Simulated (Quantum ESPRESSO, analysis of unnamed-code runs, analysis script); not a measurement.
Entries from a set of simulations; values are calculated unless marked as measured. Some values are withheld and marked by numbers in brackets.

### Where H_i puts its levels in ScF3 (R32) (Quantum ESPRESSO)

The cell holds 49 atoms: 12 Sc, 36 F and 1 H. Its edges and angles: a = 8.978 Å, b = 8.978 Å, c = 11.352 Å, α = 71.6°, β = 71.6°, γ = 66.4°. It derives from ScF3 (space group R32). Nearest the centre at fractional (0.505, 0.577, 0.300): F11 at 0.97 Å, Sc5 at 1.07 Å, F14 at 2.15 Å, F23 at 2.20 Å, F20 at 2.35 Å, F15 at 2.40 Å, H49 at 2.78 Å, Sc6 at 2.97 Å.

| Item | Value |
| --- | --- |
| method | Quantum ESPRESSO plane-wave DFT, PBEsol, GBRV 1.5 PBEsol potentials; relaxation of all atoms of a defect supercell (and 2 further levels or steps) |
| program | Quantum ESPRESSO 7.5 and analysis script |
| settings of one run | k points one point (1/4, 1/4, 1/4), cutoff 544.228 eV, 197 bands, valence F: 7.0, Sc: 11.0, H: 1.0 e, potential kinds F: us, Sc: us, H: us, pp set GBRV 1.5 PBEsol, ecut scale 0.9, cell from relaxed with Quantum ESPRESSO at this level in an earlier run |
| cost | 3 runs, 72 min in all on 4 MPI ranks of Arm Neoverse V2, shared host (the runs of this entry) |
| notes | The program’s warnings: the system is metallic, specify occupations. What this leaves open: one k-point off the zone centre stands for the whole zone; periodic copies of the defect are only 9.0 Å apart; PBEsol makes the gap too small and tends to spread out bound carriers. |
| gap of the host | 6.28 eV |
| level (plus 1/minus 1) | [1] |
| formation energy at charge plus 1, Fermi level at the valence top, the exchanged atoms from their elements | -2.90 eV |
| formation energy at charge 0, Fermi level at the valence top, the exchanged atoms from their elements | 2.31 eV |
| formation energy at charge minus 1, Fermi level at the valence top, the exchanged atoms from their elements | 6.70 eV |

Fill in the bracketed values.

[1] level (plus 1/minus 1) (Sc12HF36 (H_i)): 4.80 eV above the valence top. With Quantum ESPRESSO, H_i has (+1/−1) at 4.80 eV above the valence top, in a gap of 6.28 eV (charges −1 to +1 were run).

[Hosts, paths, dates, database ids (printed as entryN), source tags and the programs' standing remarks are cut or masked in the printed files.]
